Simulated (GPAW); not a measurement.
# P K ELNES/XANES of KPF6 (R-3) from DFT

What does one-electron theory with a core hole give for the P K edge of KPF6 (R-3)?

Calculated with GPAW 26.7.0; X-ray absorption from dipole matrix elements to empty bands, plane-wave PAW LDA.

Most raw output is cut from this account.

## Step 1: Set-up

Symmetry: R-3, No. 148, trigonal system. The conventional cell has a = 7.119 Å, b = 7.119 Å, c = 6.983 Å, α = 90.00°, β = 90.00°, γ = 120.00°. Nearest to K lie 12 F at 2.82 to 2.87 Å. Nearest to P lie 6 F at 1.62 Å. Nearest to F lie 1 P at 1.62 Å and 2 K at 2.82 to 2.87 Å. Farther neighbours and most contacts between anions are not listed.

Coordinates:

```cif
data_structure
_symmetry_space_group_name_H-M 'R-3:H'
_symmetry_Int_Tables_number 148
_cell_length_a 7.1185
_cell_length_b 7.1185
_cell_length_c 6.9828
_cell_angle_alpha 90.000
_cell_angle_beta 90.000
_cell_angle_gamma 120.000
_cell_volume 306.44
loop_
_atom_site_label
_atom_site_type_symbol
_atom_site_symmetry_multiplicity
_atom_site_Wyckoff_symbol
_atom_site_fract_x
_atom_site_fract_y
_atom_site_fract_z
_atom_site_occupancy
K1 K 3 b 0.00000 0.00000 0.50000 1
P1 P 3 a 0.00000 0.00000 0.00000 1
F1 F 18 f 0.45466 0.20464 0.46815 1
```

## Step 2: The field without a hole

The ground state comes first: it tells whether the system has a gap, which decides how the excited electron is treated.

Contents of scf.py:

```python
import numpy as np
from ase import Atoms
from ase.parallel import parprint, paropen
from gpaw import GPAW, PW, FermiDirac, Mixer, MixerDif, setup_paths
from gpaw.test import gen
setup_paths.insert(0, '.')
gen('P', name='nch1s', xcname='LDA', corehole=(1, 0, 0), write_xml=True)
from gpaw.mpi import world
world.barrier()

atoms = Atoms('KPF6',
    cell=[[3.55926063, 2.05494008, 2.32759476],
     [-3.55926063, 2.05494008, 2.32759476],
     [0, -4.10988016, 2.32759476]],
    scaled_positions=[[0.5, 0.5, 0.5],
     [0, 0, 0],
     [0.92280948, 0.21812741, 0.26350852],
     [0.73649148, 0.07719052, 0.78187259],
     [0.78187259, 0.73649148, 0.07719052],
     [0.07719052, 0.78187259, 0.73649148],
     [0.21812741, 0.26350852, 0.92280948],
     [0.26350852, 0.92280948, 0.21812741]],
    pbc=True)
atoms.calc = calc = GPAW(legacy_gpaw=True, mode=PW(500), xc='LDA', setups={1: 'nch1s'},
    kpts={'size': (6, 6, 6), 'gamma': True}, occupations=FermiDirac(0.05),
    charge=0, mixer=Mixer(0.1, 5, 50), maxiter=150,
    convergence={'density': 0.0001}, txt='scf.txt')
energy = atoms.get_potential_energy() + calc.get_reference_energy()
ef = calc.get_fermi_level()
out = dict(energy=energy, fermi=ef, forces=atoms.get_forces().tolist())
parprint(f'all-electron energy {energy:.4f} eV, Fermi level {ef:.4f} eV')
ev = np.array([[calc.get_eigenvalues(k, s) for k in range(len(calc.get_ibz_k_points()))] for s in range(calc.get_number_of_spins())])
out['homo'], out['lumo'], out['counts'] = ev[ev < ef].max(), ev[ev > ef].min(), sorted(set((ev < ef).sum((0, 2)).tolist()))
out['filled'] = (ev[:, 0] < ef).sum(1).tolist()
import json
with paropen('out.json', 'w') as f:
    json.dump(out, f)
```

On the command line:

```sh
> OMP_NUM_THREADS=1 mpirun -n 4 gpaw python scf.py
```

It took 41 s on 4 MPI ranks of Arm Neoverse V2, shared host; peak memory 0.26 GiB.

The mesh shows a gap of 7.28 eV, so the hole is first treated in a charged cell, without the excited electron.

## Step 3: Spectrum without a core hole, P atom 2

Without a hole the spectrum is the empty density of states of the right symmetry on the absorber, weighted by matrix elements. It needs only the small cell and serves as the baseline. The data set with a hole of occupation 0 only carries the core orbital.

The absorber has 6 F at 1.62 Å (octahedral, site symmetry -3).

Contents of xas.py:

```python
import numpy as np
from ase import Atoms
from ase.parallel import parprint, paropen
from gpaw import GPAW, PW, FermiDirac, Mixer, MixerDif, setup_paths
from gpaw.test import gen
setup_paths.insert(0, '.')
gen('P', name='nch1s', xcname='LDA', corehole=(1, 0, 0), write_xml=True)
from gpaw.mpi import world
world.barrier()

atoms = Atoms('KPF6',
    cell=[[3.55926063, 2.05494008, 2.32759476],
     [-3.55926063, 2.05494008, 2.32759476],
     [0, -4.10988016, 2.32759476]],
    scaled_positions=[[0.5, 0.5, 0.5],
     [0, 0, 0],
     [0.92280948, 0.21812741, 0.26350852],
     [0.73649148, 0.07719052, 0.78187259],
     [0.78187259, 0.73649148, 0.07719052],
     [0.07719052, 0.78187259, 0.73649148],
     [0.21812741, 0.26350852, 0.92280948],
     [0.26350852, 0.92280948, 0.21812741]],
    pbc=True)
atoms.calc = calc = GPAW(legacy_gpaw=True, mode=PW(500), xc='LDA', setups={1: 'nch1s'},
    kpts={'size': (6, 6, 6), 'gamma': True}, occupations=FermiDirac(0.02),
    charge=0, mixer=Mixer(0.1, 5, 50), maxiter=150,
    convergence={'density': 0.0001}, txt='scf.txt')
energy = atoms.get_potential_energy() + calc.get_reference_energy()
ef = calc.get_fermi_level()
out = dict(energy=energy, fermi=ef, forces=atoms.get_forces().tolist())
parprint(f'all-electron energy {energy:.4f} eV, Fermi level {ef:.4f} eV')
ev = np.array([[calc.get_eigenvalues(k, s) for k in range(len(calc.get_ibz_k_points()))] for s in range(calc.get_number_of_spins())])
out['homo'], out['lumo'], out['counts'] = ev[ev < ef].max(), ev[ev > ef].min(), sorted(set((ev < ef).sum((0, 2)).tolist()))
out['filled'] = (ev[:, 0] < ef).sum(1).tolist()

from ase.units import Ha
from gpaw.xas import dipole_matrix_elements
nb = int(calc.get_number_of_electrons() / 2) + 64
top, nb = nb, nb + 8 + nb // 12
nscf = calc.fixed_density(kpts={'size': (4, 4, 4), 'gamma': True}, nbands=nb,
    convergence={'bands': top, 'eigenstates': 1e-5}, maxiter=60, txt='nscf.txt')
cell = atoms.cell.array
ops = [cell.T @ U.T @ np.linalg.inv(cell.T) for U in nscf.wfs.kd.symmetry.op_scc]
filled = [28]  # bands filled in the ground state, by spin
E = np.arange(-25, 34, 0.1)
fwhm = np.interp(E, [4, 25], [0.9, 3.5])
Y, X, zero, highest = 0, 0, 1e9, 1e9
for spin in range(nscf.get_number_of_spins()):
    wfs = nscf.wfs
    A = dipole_matrix_elements(wfs.setups[1])
    eps = np.zeros((wfs.kd.nibzkpts, nb))
    d = np.zeros((3, A.shape[1], wfs.kd.nibzkpts, nb), complex)
    for kpt in wfs.kpt_u:
        if kpt.s == spin and 1 in kpt.P_ani:
            eps[kpt.k] = kpt.eps_n * Ha
            d[:, :, kpt.k] = (kpt.weight * wfs.nspins / 2) ** 0.5 * np.inner(A, kpt.P_ani[1])
    world.sum(eps)
    world.sum(d)
    T = np.einsum('amkn,bmkn->abkn', d, d.conj()).real
    T = sum(np.einsum('ai,ijkn,bj->abkn', R, T, R) for R in ops) / len(ops)
    empty = np.ones_like(eps, bool) & (np.arange(nb) >= filled[spin])
    zero, highest = min(zero, eps[empty].min()), min(highest, eps[:, top - 1].min())
    lines = [(eps, T, empty)] if spin == 0 else lines + [(eps, T, empty)]
for eps, T, empty in lines:
    f = np.einsum('aakn->akn', T).reshape(3, -1)
    x = eps.ravel() - zero
    w = np.interp(x, E, fwhm) / 2.35482
    g = np.exp(-0.5 * ((E[:, None] - x) / w) ** 2) / (w * (2 * np.pi) ** 0.5)
    Y = Y + (f * empty.ravel()) @ g.T
    X = X + (f * ~empty.ravel()) @ g.T
out.update(E=E.round(2).tolist(), xas=Y.tolist(), xes=X.tolist(), zero=zero, valid=highest - zero, nk=len(eps), nb=nb)
for i in range(0, len(E), 10):
    parprint(f'{E[i]:7.2f}', *(f'{v:10.3e}' for v in Y[:, i]))
import json
with paropen('out.json', 'w') as f:
    json.dump(out, f)
```

On the command line:

```sh
> OMP_NUM_THREADS=1 mpirun -n 4 gpaw python xas.py
```

Elapsed: 78 s, on 4 MPI ranks; peak memory 0.35 GiB.

The P K spectrum, P atom 2, no core hole (energy from the lowest empty level; intensity scaled to a mean of 1 over the first 20 eV; polarised curves are means over the symmetry-equivalent atoms):

```
E (eV)  isotropic  ε ⊥ c  ε ∥ c
 -2.00       0.00   0.00   0.00
 -1.25       0.00   0.00   0.00
 -0.50       0.00   0.00   0.00
  0.25       0.00   0.00   0.00
  1.00       0.01   0.01   0.01
  1.75       0.02   0.02   0.02
  2.50       0.05   0.05   0.05
  3.25       0.39   0.44   0.29
  4.00       0.91   1.01   0.72
  4.75       1.16   0.90   1.66
  5.50       0.89   0.81   1.05
  6.25       2.89   3.09   2.49
  7.00       6.94   7.32   6.19
  7.75       5.89   5.83   6.00
  8.50       2.01   1.82   2.39
  9.25       0.70   0.62   0.88
 10.00       0.43   0.40   0.49
 10.75       0.26   0.27   0.25
 11.50       0.22   0.24   0.17
 12.25       0.25   0.25   0.24
 13.00       0.33   0.28   0.43
 13.75       0.42   0.34   0.58
 14.50       0.43   0.39   0.53
 15.25       0.40   0.41   0.36
 16.00       0.35   0.40   0.26
 16.75       0.32   0.34   0.27
 17.50       0.30   0.28   0.33
 18.25       0.31   0.28   0.38
 19.00       0.36   0.33   0.40
 19.75       0.41   0.41   0.41
 20.50       0.45   0.48   0.41
 21.25       0.46   0.50   0.39
 22.00       0.43   0.47   0.36
 22.75       0.38   0.41   0.32
 23.50       0.33   0.35   0.30
 24.25       0.30   0.31   0.29
 25.00       0.29   0.29   0.29
 25.75       0.30   0.30   0.29
 26.50       0.32   0.33   0.30
 27.25       0.34   0.35   0.33
 28.00       0.37   0.36   0.38
 28.75       0.40   0.37   0.44
 29.50       0.42   0.39   0.49
 30.25       0.45   0.41   0.52
 31.00       0.45   0.43   0.50
 31.75       0.45   0.45   0.45
```

Main maxima below 24 eV (height): 4.6 eV (1.18), 7.3 eV (7.37) and 21.0 eV (0.46). A K edge sees empty p states on the absorber.

The same matrix elements for filled bands give the P K emission of P atom 2 (ground-state approximation; energy from the lowest empty level, largest value 1):

```
E (eV)  emission
-24.00      0.00
-23.25      0.00
-22.50      0.00
-21.75      0.00
-21.00      0.00
-20.25      0.00
-19.50      0.00
-18.75      0.00
-18.00      0.00
-17.25      0.00
-16.50      0.00
-15.75      0.00
-15.00      0.00
-14.25      0.00
-13.50      0.17
-12.75      0.99
-12.00      0.17
-11.25      0.00
-10.50      0.00
 -9.75      0.00
 -9.00      0.02
 -8.25      0.02
 -7.50      0.00
 -6.75      0.00
 -6.00      0.00
 -5.25      0.00
 -4.50      0.00
 -3.75      0.00
 -3.00      0.00
 -2.25      0.00
 -1.50      0.00
 -0.75      0.00
  0.00      0.00
  0.75      0.00
  1.50      0.00
  2.25      0.00
  3.00      0.00
```

Emission maxima: -12.8 eV (1.00).

## Step 4: Supercell without a hole, the energy reference

The photon energy needs a difference of total energies, so the cell and mesh of the coming hole run are first run without a hole.

Contents of scf.py:

```python
import numpy as np
from ase import Atoms
from ase.parallel import parprint, paropen
from gpaw import GPAW, PW, FermiDirac, Mixer, MixerDif, setup_paths
from gpaw.test import gen
setup_paths.insert(0, '.')
gen('P', name='nch1s', xcname='LDA', corehole=(1, 0, 0), write_xml=True)
from gpaw.mpi import world
world.barrier()

atoms = Atoms('K3P3F18',
    cell=[[0, 0, 6.98278427],
     [7.11852126, 0, 0],
     [-3.55926063, 6.16482025, 0]],
    scaled_positions=[[0.5, 0, 0],
     [0.83333333, 0.66666667, 0.33333333],
     [0.16666667, 0.33333333, 0.66666667],
     [0, 0, 0],
     [0.33333333, 0.66666667, 0.33333333],
     [0.66666667, 0.33333333, 0.66666667],
     [0.46814847, 0.45466101, 0.20463995],
     [0.8014818, 0.12132768, 0.53797328],
     [0.13481514, 0.78799434, 0.87130662],
     [0.53185153, 0.20463995, 0.74997894],
     [0.86518486, 0.87130662, 0.08331227],
     [0.1985182, 0.53797328, 0.41664561],
     [0.53185153, 0.25002106, 0.45466101],
     [0.86518486, 0.91668773, 0.78799434],
     [0.1985182, 0.58335439, 0.12132768],
     [0.53185153, 0.54533899, 0.79536005],
     [0.86518486, 0.21200566, 0.12869338],
     [0.1985182, 0.87867232, 0.46202672],
     [0.46814847, 0.74997894, 0.54533899],
     [0.8014818, 0.41664561, 0.87867232],
     [0.13481514, 0.08331227, 0.21200566],
     [0.46814847, 0.79536005, 0.25002106],
     [0.8014818, 0.46202672, 0.58335439],
     [0.13481514, 0.12869338, 0.91668773]],
    pbc=True)
atoms.calc = calc = GPAW(legacy_gpaw=True, mode=PW(500), xc='LDA', setups={3: 'nch1s'},
    kpts={'size': (2, 2, 2), 'gamma': True}, occupations=FermiDirac(0.02),
    charge=0, mixer=Mixer(0.1, 5, 50), maxiter=150,
    convergence={'density': 0.0001}, txt='scf.txt')
energy = atoms.get_potential_energy() + calc.get_reference_energy()
ef = calc.get_fermi_level()
out = dict(energy=energy, fermi=ef, forces=atoms.get_forces().tolist())
parprint(f'all-electron energy {energy:.4f} eV, Fermi level {ef:.4f} eV')
ev = np.array([[calc.get_eigenvalues(k, s) for k in range(len(calc.get_ibz_k_points()))] for s in range(calc.get_number_of_spins())])
out['homo'], out['lumo'], out['counts'] = ev[ev < ef].max(), ev[ev > ef].min(), sorted(set((ev < ef).sum((0, 2)).tolist()))
out['filled'] = (ev[:, 0] < ef).sum(1).tolist()
import json
with paropen('out.json', 'w') as f:
    json.dump(out, f)
```

On the command line:

```sh
> OMP_NUM_THREADS=1 mpirun -n 4 gpaw python scf.py
```

Run time: 58 s. Hardware: 4 MPI ranks; peak memory 0.39 GiB.

Reference energy: -125550.454 eV with the cores included.

## Step 5: Spectrum with FCH, P atom 2

The holes are 7.0 Å apart. In GPAW the data set carries the hole's charge, so charge=0 means a charged cell and charge=-1 a neutral one. The excited electron is left out and a uniform background balances the charge. After the field has converged, empty bands are computed with the density fixed and the dipole matrix elements are summed.

Contents of xas.py:

```python
import numpy as np
from ase import Atoms
from ase.parallel import parprint, paropen
from gpaw import GPAW, PW, FermiDirac, Mixer, MixerDif, setup_paths
from gpaw.test import gen
setup_paths.insert(0, '.')
gen('P', name='fch1s', xcname='LDA', corehole=(1, 0, 1), write_xml=True)
from gpaw.mpi import world
world.barrier()

atoms = Atoms('K3P3F18',
    cell=[[0, 0, 6.98278427],
     [7.11852126, 0, 0],
     [-3.55926063, 6.16482025, 0]],
    scaled_positions=[[0.5, 0, 0],
     [0.83333333, 0.66666667, 0.33333333],
     [0.16666667, 0.33333333, 0.66666667],
     [0, 0, 0],
     [0.33333333, 0.66666667, 0.33333333],
     [0.66666667, 0.33333333, 0.66666667],
     [0.46814847, 0.45466101, 0.20463995],
     [0.8014818, 0.12132768, 0.53797328],
     [0.13481514, 0.78799434, 0.87130662],
     [0.53185153, 0.20463995, 0.74997894],
     [0.86518486, 0.87130662, 0.08331227],
     [0.1985182, 0.53797328, 0.41664561],
     [0.53185153, 0.25002106, 0.45466101],
     [0.86518486, 0.91668773, 0.78799434],
     [0.1985182, 0.58335439, 0.12132768],
     [0.53185153, 0.54533899, 0.79536005],
     [0.86518486, 0.21200566, 0.12869338],
     [0.1985182, 0.87867232, 0.46202672],
     [0.46814847, 0.74997894, 0.54533899],
     [0.8014818, 0.41664561, 0.87867232],
     [0.13481514, 0.08331227, 0.21200566],
     [0.46814847, 0.79536005, 0.25002106],
     [0.8014818, 0.46202672, 0.58335439],
     [0.13481514, 0.12869338, 0.91668773]],
    pbc=True)
atoms.calc = calc = GPAW(legacy_gpaw=True, mode=PW(500), xc='LDA', setups={3: 'fch1s'},
    kpts={'size': (2, 2, 2), 'gamma': True}, occupations=FermiDirac(0.02),
    charge=0, mixer=Mixer(0.1, 5, 50), maxiter=150,
    convergence={'density': 0.0001}, txt='scf.txt')
energy = atoms.get_potential_energy() + calc.get_reference_energy()
ef = calc.get_fermi_level()
out = dict(energy=energy, fermi=ef, forces=atoms.get_forces().tolist())
parprint(f'all-electron energy {energy:.4f} eV, Fermi level {ef:.4f} eV')
ev = np.array([[calc.get_eigenvalues(k, s) for k in range(len(calc.get_ibz_k_points()))] for s in range(calc.get_number_of_spins())])
out['homo'], out['lumo'], out['counts'] = ev[ev < ef].max(), ev[ev > ef].min(), sorted(set((ev < ef).sum((0, 2)).tolist()))
out['filled'] = (ev[:, 0] < ef).sum(1).tolist()

from ase.units import Ha
from gpaw.xas import dipole_matrix_elements
nb = int(calc.get_number_of_electrons() / 2) + 185
top, nb = nb, nb + 8 + nb // 12
nscf = calc.fixed_density(kpts={'size': (3, 3, 3), 'gamma': True}, nbands=nb,
    convergence={'bands': top, 'eigenstates': 1e-5}, maxiter=60, txt='nscf.txt')
cell = atoms.cell.array
ops = [cell.T @ U.T @ np.linalg.inv(cell.T) for U in nscf.wfs.kd.symmetry.op_scc]
filled = [84]  # bands filled in the ground state, by spin
E = np.arange(-6, 34, 0.1)
fwhm = np.interp(E, [4, 25], [0.9, 3.5])
Y, X, zero, highest = 0, 0, 1e9, 1e9
for spin in range(nscf.get_number_of_spins()):
    wfs = nscf.wfs
    A = dipole_matrix_elements(wfs.setups[3])
    eps = np.zeros((wfs.kd.nibzkpts, nb))
    d = np.zeros((3, A.shape[1], wfs.kd.nibzkpts, nb), complex)
    for kpt in wfs.kpt_u:
        if kpt.s == spin and 3 in kpt.P_ani:
            eps[kpt.k] = kpt.eps_n * Ha
            d[:, :, kpt.k] = (kpt.weight * wfs.nspins / 2) ** 0.5 * np.inner(A, kpt.P_ani[3])
    world.sum(eps)
    world.sum(d)
    T = np.einsum('amkn,bmkn->abkn', d, d.conj()).real
    T = sum(np.einsum('ai,ijkn,bj->abkn', R, T, R) for R in ops) / len(ops)
    empty = np.ones_like(eps, bool) & (np.arange(nb) >= filled[spin])
    zero, highest = min(zero, eps[empty].min()), min(highest, eps[:, top - 1].min())
    lines = [(eps, T, empty)] if spin == 0 else lines + [(eps, T, empty)]
for eps, T, empty in lines:
    f = np.einsum('aakn->akn', T).reshape(3, -1)
    x = eps.ravel() - zero
    w = np.interp(x, E, fwhm) / 2.35482
    g = np.exp(-0.5 * ((E[:, None] - x) / w) ** 2) / (w * (2 * np.pi) ** 0.5)
    Y = Y + (f * empty.ravel()) @ g.T
    X = X + (f * ~empty.ravel()) @ g.T
out.update(E=E.round(2).tolist(), xas=Y.tolist(), xes=X.tolist(), zero=zero, valid=highest - zero, nk=len(eps), nb=nb)
for i in range(0, len(E), 10):
    parprint(f'{E[i]:7.2f}', *(f'{v:10.3e}' for v in Y[:, i]))
import json
with paropen('out.json', 'w') as f:
    json.dump(out, f)
```

On the command line:

```sh
> OMP_NUM_THREADS=1 mpirun -n 4 gpaw python xas.py
```

It took 6.6 min on 4 MPI ranks; peak memory 0.73 GiB; 26 min of CPU time.

The P K spectrum, P atom 2, full core hole (charged cell) (energy from the lowest empty level; intensity scaled to a mean of 1 over the first 20 eV; polarised curves are means over the symmetry-equivalent atoms):

```
E (eV)  isotropic  ε ⊥ c  ε ∥ c
  -2.0       0.00   0.00   0.00
  -1.5       0.00   0.00   0.00
  -1.0       0.00   0.00   0.00
  -0.5       0.00   0.00   0.00
   0.0       0.00   0.00   0.00
   0.5       0.00   0.00   0.00
   1.0       0.00   0.00   0.00
   1.5       0.00   0.00   0.00
   2.0       0.00   0.00   0.00
   2.5       0.01   0.01   0.01
   3.0       0.50   0.54   0.43
   3.5       6.05   6.43   5.30
   4.0      15.51  15.69  15.15
   4.5       8.82   8.37   9.72
   5.0       1.54   1.39   1.84
   5.5       0.31   0.26   0.41
   6.0       0.37   0.34   0.43
   6.5       0.54   0.59   0.44
   7.0       0.64   0.74   0.42
   7.5       0.67   0.72   0.57
   8.0       0.59   0.56   0.67
   8.5       0.41   0.34   0.54
   9.0       0.23   0.19   0.32
   9.5       0.14   0.13   0.18
  10.0       0.11   0.11   0.12
  10.5       0.10   0.10   0.09
  11.0       0.08   0.08   0.08
  11.5       0.07   0.07   0.07
  12.0       0.07   0.07   0.07
  12.5       0.07   0.08   0.06
  13.0       0.08   0.09   0.06
  13.5       0.09   0.10   0.06
  14.0       0.11   0.12   0.09
  14.5       0.14   0.14   0.15
  15.0       0.18   0.16   0.22
  15.5       0.22   0.18   0.30
  16.0       0.26   0.22   0.34
  16.5       0.28   0.25   0.34
  17.0       0.28   0.27   0.31
  17.5       0.27   0.28   0.26
  18.0       0.26   0.28   0.22
  18.5       0.24   0.26   0.20
  19.0       0.24   0.25   0.21
  19.5       0.24   0.24   0.23
  20.0       0.24   0.24   0.25
  20.5       0.26   0.25   0.27
  21.0       0.28   0.27   0.29
  21.5       0.31   0.31   0.30
  22.0       0.33   0.35   0.31
  22.5       0.36   0.38   0.31
  23.0       0.37   0.40   0.31
  23.5       0.37   0.40   0.31
  24.0       0.35   0.38   0.30
  24.5       0.33   0.35   0.28
  25.0       0.30   0.32   0.27
  25.5       0.28   0.29   0.26
  26.0       0.26   0.26   0.25
  26.5       0.25   0.25   0.25
  27.0       0.25   0.25   0.25
  27.5       0.25   0.25   0.26
  28.0       0.27   0.26   0.27
  28.5       0.28   0.28   0.28
  29.0       0.30   0.30   0.30
  29.5       0.32   0.31   0.32
  30.0       0.33   0.32   0.35
  30.5       0.35   0.33   0.38
  31.0       0.36   0.34   0.41
  31.5       0.38   0.35   0.43
  32.0       0.39   0.37   0.45
```

Main maxima below 24 eV (height): 4.1 eV (15.57) and 7.5 eV (0.67). 

The hole costs E(hole) − E(ground) = 2151.12 eV, and the lowest empty level of the hole cell on the spectrum's mesh lies at 3.74 eV, which puts the zero at 2154.86 eV. One term is added: -15.84 eV, since the hole is spin-paired here and a spin-polarised one costs that much less in the free atom (computed apart). The photon energy is then 2139.02 eV. The functional and the charged cell's background leave an error in such absolute values: in the free atom LDA prices this hole 8.5 eV below PBE (computed apart), and PBE is itself good to a few eV.

[end of part 1 of 2]

[Logs are printed without paths, hosts, clocks, repeated set-up lines and the standing remarks that a program may print on its own settings, such as how far it seeks lower states.]

[Hosts, paths, dates, database ids (printed as entryN), source tags and the programs' standing remarks are cut or masked in the printed files.]

[Lists of maxima count a maximum above −3 eV only where it reaches 4 % of the highest in the window and stands out from its surroundings by 2 % of it (1.5 % where it reaches 55 %); shoulders and weaker maxima are passed over, and of the rest the first, up to two pre-edge ones and the few strongest are named.]
